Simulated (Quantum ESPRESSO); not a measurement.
# NaI (Fm-3m): what a setting does to the phonons, part 5 of 8

Wanted: convergence of the phonon frequencies of NaI (Fm-3m).

Quantum ESPRESSO 7.5; DFT LDA, scalar-relativistic, plane waves, PseudoDojo norm-conserving pseudopotentials.

So far. Step 30 (Zone-centre response, k mesh 12×12×12): The highest optical mode without the LO-TO term lies at 130.6 cm⁻¹, -0.0 from the run before. Step 31 (The series together: k divisions): The optical modes lie up to 8.8 cm⁻¹ from the reference run of the series, and 0.01 cm⁻¹ in the run next to it. These are the frequencies of ph.x before the sum rule. The relaxed cell has a = 6.262 Å (conventional setting).

## (33) Linear response at Γ, ecutrho 352 Ry

The density cutoff sets the real-space grid. Four times the wave cutoff is exact for the density of norm-conserving files; finer grids help exchange and correlation, core corrections and augmentation charges.

It starts from a fresh copy of the ground state of step 32.

ph.in reads:

```
phonons
 &inputph
    prefix='x',
    outdir='./tmp',
    fildyn='s.dyn',
    tr2_ph=1.0d-18,
    epsil=.true.,
 /
0.000000000000 0.000000000000 0.000000000000
```

Launch:

```console
$ OMP_NUM_THREADS=1 mpirun -n 8 ph.x -nk 8 -in ph.in > ph.out
```

The log of the run:

```text
[banners, grids, parts of the stress and lines that vanish by symmetry left out]
[banner, memory and clock lines left out]
Program PHONON v.7.5

[...]
Exchange-correlation= PW
                           (   1   4   0   0   0   0   0)
[...]
kinetic-energy cut-off    =      88.0000  Ry
     charge density cut-off    =     352.0000  Ry
     convergence threshold     =      1.0E-18
[...]
Exchange-correlation= PW
                           (   1   4   0   0   0   0   0)
[...]
q = (   0.0000000   0.0000000   0.0000000 )
     49 Sym.Ops. (with q -> -q+G )
     G cutoff = 1248.6718  (  45911 G-vectors)     FFT grid: ( 50, 50, 50)
     number of k points=    29
[...]
Mode symmetry, O_h (m-3m)  point group:
[...]
Dielectric constant
[...]
End of electric fields calculation
          Dielectric constant in cartesian axis
          (       3.642597527       0.000000000       0.000000000 )
[...]
Ey  (        0.00000        1.16728       -0.00000 )
      Ez  (        0.00000       -0.00000        1.16728 )
           atom    2  I     Mean Z*:       -1.16930
      Ex  (       -1.16930        0.00000       -0.00000 )
      Ey  (        0.00000       -1.16930        0.00000 )
      Ez  (       -0.00000        0.00000       -1.16930 )
          Effective charges Sum: Mean:       -0.00202
[...]
Effective charges (d Force / dE) in cartesian axis with asr applied:
           atom    1  Na    Mean Z*:        1.16829
[...]
atom    2  I     Mean Z*:       -1.16829
[...]
q = (    0.000000000   0.000000000   0.000000000 )
[...]
freq (    1) =       0.109640 [THz] =       3.657209 [cm-1]
     freq (    2) =       0.109640 [THz] =       3.657209 [cm-1]
     freq (    3) =       0.109640 [THz] =       3.657209 [cm-1]
     freq (    4) =       3.915650 [THz] =     130.612028 [cm-1]
     freq (    5) =       3.915650 [THz] =     130.612028 [cm-1]
     freq (    6) =       3.915650 [THz] =     130.612028 [cm-1]
[...]
Mode symmetry, O_h (m-3m)  point group:
     freq (   1-   3) =          3.7  [cm-1]   --> T_1u G_15  G_4- I
     freq (   4-   6) =        130.6  [cm-1]   --> T_1u G_15  G_4- I
```

Elapsed: 2.1 min, on 8 MPI ranks of Intel Xeon at 2.70GHz, shared host.

The highest optical mode without the LO-TO term lies at 130.6 cm⁻¹.

## (34) Self-consistent run for the response, ecutrho 528 Ry

scf.in reads:

```
 &control
    calculation='scf',
    prefix='x',
    outdir='./tmp',
    pseudo_dir='./pseudo',
    tprnfor=.true.,
    tstress=.true.,
 /
 &system
    ibrav=2,
    celldm(1)=11.83403079,
    nat=2,
    ntyp=2,
    ecutwfc=88.0,
    ecutrho=528.0,
    occupations='fixed',
    nbnd=10,
 /
 &electrons
    conv_thr=1.0d-12,
    mixing_beta=0.7,
    electron_maxstep=100,
 /
ATOMIC_SPECIES
 Na     22.9898  Na.upf
 I     126.9045  I.upf
ATOMIC_POSITIONS crystal
 Na     0.000000000   0.000000000   0.000000000
 I      0.500000000   0.500000000   0.500000000
K_POINTS automatic
 8 8 8 0 0 0
```

Launch:

```console
$ OMP_NUM_THREADS=1 mpirun -n 8 pw.x -nk 8 -in scf.in > scf.out
```

The log of the run:

```text
[banners, grids, parts of the stress and lines that vanish by symmetry left out]
[banner, memory and clock lines left out]
Program PWSCF v.7.5

[...]
kinetic-energy cutoff     =      88.0000  Ry
     charge density cutoff     =     528.0000  Ry
     scf convergence threshold =      1.0E-12
[...]
Exchange-correlation= SLA  PW   NOGX NOGC
                           (   1   4   0   0   0   0   0)
[...]
48 Sym. Ops., with inversion, found
[...]
number of k points=    29
[...]
End of self-consistent calculation
[...]
highest occupied, lowest unoccupied level (ev):     2.3761    5.9881
!    total energy              =    -117.44550287 Ry
[...]
convergence has been achieved in  10 iterations
[...]
atom    1 type  1   force =    -0.00000000   -0.00000000   -0.00000000
     atom    2 type  2   force =     0.00000000    0.00000000    0.00000000
     Total force =     0.000000     Total SCF correction =     0.000000
[...]
total   stress  (Ry/bohr**3)                   (kbar)     P=        0.01
[...]
XML data file, charge density, pseudopotentials, collected wavefunctions
```

Wall time 11 s (8 MPI ranks).

## (35) Zone-centre response, ecutrho 528 Ry

It starts from a fresh copy of the ground state of step 34.

ph.in is that of step 33.

Launch:

```console
$ OMP_NUM_THREADS=1 mpirun -n 8 ph.x -nk 8 -in ph.in > ph.out
```

The log of the run:

```text
[banners, grids, parts of the stress and lines that vanish by symmetry left out]
[banner, memory and clock lines left out]
Program PHONON v.7.5

[...]
Exchange-correlation= PW
                           (   1   4   0   0   0   0   0)
[...]
kinetic-energy cut-off    =      88.0000  Ry
     charge density cut-off    =     528.0000  Ry
     convergence threshold     =      1.0E-18
[...]
Exchange-correlation= PW
                           (   1   4   0   0   0   0   0)
[...]
q = (   0.0000000   0.0000000   0.0000000 )
     49 Sym.Ops. (with q -> -q+G )
     G cutoff = 1873.0078  (  84787 G-vectors)     FFT grid: ( 64, 64, 64)
     G cutoff = 1248.6718  (  45911 G-vectors)  smooth grid: ( 50, 50, 50)
     number of k points=    29
[...]
Mode symmetry, O_h (m-3m)  point group:
[...]
Dielectric constant
[...]
End of electric fields calculation
          Dielectric constant in cartesian axis
[...]
Ey  (       -0.00000        1.16728       -0.00000 )
      Ez  (        0.00000        0.00000        1.16728 )
           atom    2  I     Mean Z*:       -1.16930
      Ex  (       -1.16930       -0.00000       -0.00000 )
      Ey  (       -0.00000       -1.16930        0.00000 )
      Ez  (       -0.00000        0.00000       -1.16930 )
          Effective charges Sum: Mean:       -0.00202
[...]
Effective charges (d Force / dE) in cartesian axis with asr applied:
           atom    1  Na    Mean Z*:        1.16829
[...]
atom    2  I     Mean Z*:       -1.16829
[...]
q = (    0.000000000   0.000000000   0.000000000 )
[...]
freq (    1) =       0.021009 [THz] =       0.700791 [cm-1]
     freq (    2) =       0.021009 [THz] =       0.700791 [cm-1]
     freq (    3) =       0.021009 [THz] =       0.700791 [cm-1]
     freq (    4) =       3.907450 [THz] =     130.338496 [cm-1]
     freq (    5) =       3.907450 [THz] =     130.338496 [cm-1]
     freq (    6) =       3.907450 [THz] =     130.338496 [cm-1]
[...]
Mode symmetry, O_h (m-3m)  point group:
     freq (   1-   3) =          0.7  [cm-1]   --> T_1u G_15  G_4- I
     freq (   4-   6) =        130.3  [cm-1]   --> T_1u G_15  G_4- I
```

Run time: 3.1 min. Hardware: 8 MPI ranks; 25 min of CPU time.

The highest optical mode without the LO-TO term lies at 130.3 cm⁻¹, -0.3 from the run before.

## (36) Ground state, ecutrho 704 Ry

Edit scf.in of step 34 so:

```diff
@@ -14,3 +14,3 @@
     ecutwfc=88.0,
-    ecutrho=528.0,
+    ecutrho=704.0,
     occupations='fixed',
```

Launch:

```console
$ OMP_NUM_THREADS=1 mpirun -n 8 pw.x -nk 8 -in scf.in > scf.out
```

The log of the run:

```text
[banners, grids, parts of the stress and lines that vanish by symmetry left out]
[banner, memory and clock lines left out]
Program PWSCF v.7.5

[...]
kinetic-energy cutoff     =      88.0000  Ry
     charge density cutoff     =     704.0000  Ry
     scf convergence threshold =      1.0E-12
[...]
Exchange-correlation= SLA  PW   NOGX NOGC
                           (   1   4   0   0   0   0   0)
[...]
48 Sym. Ops., with inversion, found
[...]
number of k points=    29
[...]
End of self-consistent calculation
[...]
highest occupied, lowest unoccupied level (ev):     2.3761    5.9881
!    total energy              =    -117.44550286 Ry
[...]
convergence has been achieved in  10 iterations
[...]
atom    1 type  1   force =     0.00000000    0.00000000    0.00000000
     atom    2 type  2   force =     0.00000000    0.00000000   -0.00000000
     Total force =     0.000000     Total SCF correction =     0.000000
[...]
total   stress  (Ry/bohr**3)                   (kbar)     P=        0.01
[...]
XML data file, charge density, pseudopotentials, collected wavefunctions
```

Wall time 12 s (8 MPI ranks); 91 s of CPU time.

## (37) Linear response at Γ, ecutrho 704 Ry

It starts from a fresh copy of the ground state of step 36.

ph.in is that of step 35.

Launch:

```console
$ OMP_NUM_THREADS=1 mpirun -n 8 ph.x -nk 8 -in ph.in > ph.out
```

The log of the run:

```text
[banners, grids, parts of the stress and lines that vanish by symmetry left out]
[banner, memory and clock lines left out]
Program PHONON v.7.5

[...]
Exchange-correlation= PW
                           (   1   4   0   0   0   0   0)
[...]
kinetic-energy cut-off    =      88.0000  Ry
     charge density cut-off    =     704.0000  Ry
     convergence threshold     =      1.0E-18
[...]
Exchange-correlation= PW
                           (   1   4   0   0   0   0   0)
[...]
q = (   0.0000000   0.0000000   0.0000000 )
     49 Sym.Ops. (with q -> -q+G )
     G cutoff = 2497.3437  ( 130437 G-vectors)     FFT grid: ( 72, 72, 72)
     G cutoff = 1248.6718  (  45911 G-vectors)  smooth grid: ( 50, 50, 50)
     number of k points=    29
[...]
Mode symmetry, O_h (m-3m)  point group:
[...]
Dielectric constant
[...]
End of electric fields calculation
          Dielectric constant in cartesian axis
[...]
Ey  (        0.00000        1.16728        0.00000 )
      Ez  (       -0.00000        0.00000        1.16728 )
           atom    2  I     Mean Z*:       -1.16930
      Ex  (       -1.16930        0.00000       -0.00000 )
      Ey  (        0.00000       -1.16930       -0.00000 )
      Ez  (       -0.00000        0.00000       -1.16930 )
          Effective charges Sum: Mean:       -0.00202
[...]
Effective charges (d Force / dE) in cartesian axis with asr applied:
           atom    1  Na    Mean Z*:        1.16829
[...]
atom    2  I     Mean Z*:       -1.16829
[...]
q = (    0.000000000   0.000000000   0.000000000 )
[...]
freq (    1) =       0.009867 [THz] =       0.329126 [cm-1]
     freq (    2) =       0.009867 [THz] =       0.329126 [cm-1]
     freq (    3) =       0.009867 [THz] =       0.329126 [cm-1]
     freq (    4) =       3.907208 [THz] =     130.330419 [cm-1]
     freq (    5) =       3.907208 [THz] =     130.330419 [cm-1]
     freq (    6) =       3.907208 [THz] =     130.330419 [cm-1]
[...]
Mode symmetry, O_h (m-3m)  point group:
     freq (   1-   3) =          0.3  [cm-1]   --> T_1u G_15  G_4- I
     freq (   4-   6) =        130.3  [cm-1]   --> T_1u G_15  G_4- I
```

It took 2.9 min on 8 MPI ranks; 23 min of CPU time.

The highest optical mode without the LO-TO term lies at 130.3 cm⁻¹, -0.0 from the run before.

## (38) Self-consistent run for the response, ecutrho 880 Ry

Edit scf.in of step 36 so:

```diff
@@ -14,3 +14,3 @@
     ecutwfc=88.0,
-    ecutrho=704.0,
+    ecutrho=880.0,
     occupations='fixed',
```

Launch:

```console
$ OMP_NUM_THREADS=1 mpirun -n 8 pw.x -nk 8 -in scf.in > scf.out
```

The log of the run:

```text
[banners, grids, parts of the stress and lines that vanish by symmetry left out]
[banner, memory and clock lines left out]
Program PWSCF v.7.5

[...]
kinetic-energy cutoff     =      88.0000  Ry
     charge density cutoff     =     880.0000  Ry
     scf convergence threshold =      1.0E-12
[...]
Exchange-correlation= SLA  PW   NOGX NOGC
                           (   1   4   0   0   0   0   0)
[...]
48 Sym. Ops., with inversion, found
[...]
number of k points=    29
[...]
End of self-consistent calculation
[...]
highest occupied, lowest unoccupied level (ev):     2.3761    5.9881
!    total energy              =    -117.44550286 Ry
[...]
convergence has been achieved in  10 iterations
[...]
atom    1 type  1   force =     0.00000000    0.00000000    0.00000000
     atom    2 type  2   force =     0.00000000    0.00000000    0.00000000
     Total force =     0.000000     Total SCF correction =     0.000000
[...]
total   stress  (Ry/bohr**3)                   (kbar)     P=        0.01
[...]
XML data file, charge density, pseudopotentials, collected wavefunctions
```

It took 11 s on 8 MPI ranks.

## (39) Linear response at Γ, ecutrho 880 Ry

It starts from a fresh copy of the ground state of step 38.

ph.in is that of step 37.

Launch:

```console
$ OMP_NUM_THREADS=1 mpirun -n 8 ph.x -nk 8 -in ph.in > ph.out
```

The log of the run:

```text
[banners, grids, parts of the stress and lines that vanish by symmetry left out]
[banner, memory and clock lines left out]
Program PHONON v.7.5

[...]
Exchange-correlation= PW
                           (   1   4   0   0   0   0   0)
[...]
kinetic-energy cut-off    =      88.0000  Ry
     charge density cut-off    =     880.0000  Ry
     convergence threshold     =      1.0E-18
[...]
Exchange-correlation= PW
                           (   1   4   0   0   0   0   0)
[...]
q = (   0.0000000   0.0000000   0.0000000 )
     49 Sym.Ops. (with q -> -q+G )
     G cutoff = 3121.6796  ( 182639 G-vectors)     FFT grid: ( 80, 80, 80)
     G cutoff = 1248.6718  (  45911 G-vectors)  smooth grid: ( 50, 50, 50)
     number of k points=    29
[...]
Mode symmetry, O_h (m-3m)  point group:
[...]
Dielectric constant
[...]
End of electric fields calculation
          Dielectric constant in cartesian axis
[...]
Ey  (        0.00000        1.16728       -0.00000 )
      Ez  (        0.00000       -0.00000        1.16728 )
           atom    2  I     Mean Z*:       -1.16930
      Ex  (       -1.16930        0.00000       -0.00000 )
      Ey  (        0.00000       -1.16930        0.00000 )
      Ez  (       -0.00000        0.00000       -1.16930 )
          Effective charges Sum: Mean:       -0.00202
[...]
Effective charges (d Force / dE) in cartesian axis with asr applied:
           atom    1  Na    Mean Z*:        1.16829
[...]
atom    2  I     Mean Z*:       -1.16829
[...]
q = (    0.000000000   0.000000000   0.000000000 )
[...]
freq (    1) =       0.064857 [THz] =       2.163409 [cm-1]
     freq (    2) =       0.064857 [THz] =       2.163409 [cm-1]
     freq (    3) =       0.064857 [THz] =       2.163409 [cm-1]
     freq (    4) =       3.909489 [THz] =     130.406529 [cm-1]
     freq (    5) =       3.909489 [THz] =     130.406529 [cm-1]
     freq (    6) =       3.909489 [THz] =     130.406529 [cm-1]
[...]
Mode symmetry, O_h (m-3m)  point group:
     freq (   1-   3) =          2.2  [cm-1]   --> T_1u G_15  G_4- I
     freq (   4-   6) =        130.4  [cm-1]   --> T_1u G_15  G_4- I
```

The job ended after 2.8 min (8 MPI ranks).

The highest optical mode without the LO-TO term lies at 130.4 cm⁻¹, +0.1 from the run before.

## (40) Ground state, ecutrho 1056 Ry

Edit scf.in of step 38 so:

```diff
@@ -14,3 +14,3 @@
     ecutwfc=88.0,
-    ecutrho=880.0,
+    ecutrho=1056.0,
     occupations='fixed',
```

Launch:

```console
$ OMP_NUM_THREADS=1 mpirun -n 8 pw.x -nk 8 -in scf.in > scf.out
```

The log of the run:

```text
[banners, grids, parts of the stress and lines that vanish by symmetry left out]
[banner, memory and clock lines left out]
Program PWSCF v.7.5

[...]
kinetic-energy cutoff     =      88.0000  Ry
     charge density cutoff     =    1056.0000  Ry
     scf convergence threshold =      1.0E-12
[...]
Exchange-correlation= SLA  PW   NOGX NOGC
                           (   1   4   0   0   0   0   0)
[...]
48 Sym. Ops., with inversion, found
[...]
number of k points=    29
[...]
End of self-consistent calculation
[...]
highest occupied, lowest unoccupied level (ev):     2.3761    5.9881
!    total energy              =    -117.44550286 Ry
[...]
convergence has been achieved in  10 iterations
[...]
atom    1 type  1   force =     0.00000000    0.00000000    0.00000000
     atom    2 type  2   force =    -0.00000000    0.00000000    0.00000000
     Total force =     0.000000     Total SCF correction =     0.000000
[...]
total   stress  (Ry/bohr**3)                   (kbar)     P=        0.01
[...]
XML data file, charge density, pseudopotentials, collected wavefunctions
```

It took 9.5 s on 8 MPI ranks; 73 s of CPU time.

## (41) Zone-centre response, ecutrho 1056 Ry

It starts from a fresh copy of the ground state of step 40.

ph.in is that of step 39.

Launch:

```console
$ OMP_NUM_THREADS=1 mpirun -n 8 ph.x -nk 8 -in ph.in > ph.out
```

The log of the run:

```text
[banners, grids, parts of the stress and lines that vanish by symmetry left out]
[banner, memory and clock lines left out]
Program PHONON v.7.5

[...]
Exchange-correlation= PW
                           (   1   4   0   0   0   0   0)
[...]
kinetic-energy cut-off    =      88.0000  Ry
     charge density cut-off    =    1056.0000  Ry
     convergence threshold     =      1.0E-18
[...]
Exchange-correlation= PW
                           (   1   4   0   0   0   0   0)
[...]
q = (   0.0000000   0.0000000   0.0000000 )
     49 Sym.Ops. (with q -> -q+G )
     G cutoff = 3746.0155  ( 239921 G-vectors)     FFT grid: ( 90, 90, 90)
     G cutoff = 1248.6718  (  45911 G-vectors)  smooth grid: ( 50, 50, 50)
     number of k points=    29
[...]
Mode symmetry, O_h (m-3m)  point group:
[...]
Dielectric constant
[...]
End of electric fields calculation
          Dielectric constant in cartesian axis
[...]
Ey  (       -0.00000        1.16728       -0.00000 )
      Ez  (        0.00000       -0.00000        1.16728 )
           atom    2  I     Mean Z*:       -1.16930
      Ex  (       -1.16930       -0.00000       -0.00000 )
      Ey  (       -0.00000       -1.16930       -0.00000 )
      Ez  (        0.00000       -0.00000       -1.16930 )
          Effective charges Sum: Mean:       -0.00202
[...]
Effective charges (d Force / dE) in cartesian axis with asr applied:
           atom    1  Na    Mean Z*:        1.16829
[...]
atom    2  I     Mean Z*:       -1.16829
[...]
q = (    0.000000000   0.000000000   0.000000000 )
[...]
freq (    1) =       0.064789 [THz] =       2.161112 [cm-1]
     freq (    2) =       0.064789 [THz] =       2.161112 [cm-1]
     freq (    3) =       0.064789 [THz] =       2.161112 [cm-1]
     freq (    4) =       3.909485 [THz] =     130.406372 [cm-1]
     freq (    5) =       3.909485 [THz] =     130.406372 [cm-1]
     freq (    6) =       3.909485 [THz] =     130.406372 [cm-1]
[...]
Mode symmetry, O_h (m-3m)  point group:
     freq (   1-   3) =          2.2  [cm-1]   --> T_1u G_15  G_4- I
     freq (   4-   6) =        130.4  [cm-1]   --> T_1u G_15  G_4- I
```

It took 2.7 min on 8 MPI ranks; 21 min of CPU time.

The highest optical mode without the LO-TO term lies at 130.4 cm⁻¹, +0.0 from the run before.

## (42) The series together: ecutrho/ecutwfc

No sum rule. Series, by row:

```tsv
ecutrho/ecutwfc	mode 1 (cm⁻¹)	mode 2 (cm⁻¹)	mode 3 (cm⁻¹)	mode 4 (cm⁻¹)	mode 5 (cm⁻¹)	mode 6 (cm⁻¹)	mean ε∞	pressure (GPa)	CPU time (s)
4	3.66	3.66	3.66	130.6	130.6	130.6	3.643	0	1096
6	0.7	0.7	0.7	130.3	130.3	130.3	3.643	0	1574
8	0.33	0.33	0.33	130.3	130.3	130.3	3.643	0	1456
10	2.16	2.16	2.16	130.4	130.4	130.4	3.643	0	1388
12	2.16	2.16	2.16	130.4	130.4	130.4	3.643	0	1350
```

Shifts of the modes along the series. Table of frequency less that of the tightest run, optical mode 1 by ecutrho/ecutwfc:

```tsv
ecutrho/ecutwfc	frequency less that of the tightest run, optical mode 1 (cm⁻¹)
4.00	0.2
6.00	-0.07
8.00	-0.08
10.00	0
12.00	0
```

The optical modes lie up to 0.2 cm⁻¹ from the reference run of the series, and 0.00 cm⁻¹ in the run next to it. These are the frequencies of ph.x before the sum rule.

## (43) Ground state, conv_thr 0.0001 Ry

Edit scf.in of step 40 so:

```diff
@@ -14,3 +14,2 @@
     ecutwfc=88.0,
-    ecutrho=1056.0,
     occupations='fixed',
@@ -19,3 +18,3 @@
  &electrons
-    conv_thr=1.0d-12,
+    conv_thr=1.0d-04,
     mixing_beta=0.7,
```

Launch:

```console
$ OMP_NUM_THREADS=1 mpirun -n 8 pw.x -nk 8 -in scf.in > scf.out
```

The log of the run:

```text
[banners, grids, parts of the stress and lines that vanish by symmetry left out]
[banner, memory and clock lines left out]
Program PWSCF v.7.5

[...]
kinetic-energy cutoff     =      88.0000  Ry
     charge density cutoff     =     352.0000  Ry
     scf convergence threshold =      1.0E-04
[...]
Exchange-correlation= SLA  PW   NOGX NOGC
                           (   1   4   0   0   0   0   0)
[...]
48 Sym. Ops., with inversion, found
[...]
number of k points=    29
[...]
End of self-consistent calculation
[...]
highest occupied, lowest unoccupied level (ev):     2.3638    5.9795
!    total energy              =    -117.44549962 Ry
[...]
convergence has been achieved in   3 iterations
[...]
atom    1 type  1   force =     0.00000000    0.00000000    0.00000000
     atom    2 type  2   force =     0.00000000    0.00000000    0.00000000
     Total force =     0.000000     Total SCF correction =     0.000000
[...]
total   stress  (Ry/bohr**3)                   (kbar)     P=        1.61
[...]
XML data file, charge density, pseudopotentials, collected wavefunctions
```

It took 3.1 s on 8 MPI ranks.

(Part 5 of 8 ends here.)

[Host names and launcher messages were left out of these logs when they were recorded.]

[Logs are printed without paths, hosts, clocks, repeated set-up lines and the standing remarks that a program may print on its own settings, such as how far it seeks lower states.]

[Hosts, paths, dates, database ids (printed as entryN), source tags and the programs' standing remarks are cut or masked in the printed files.]
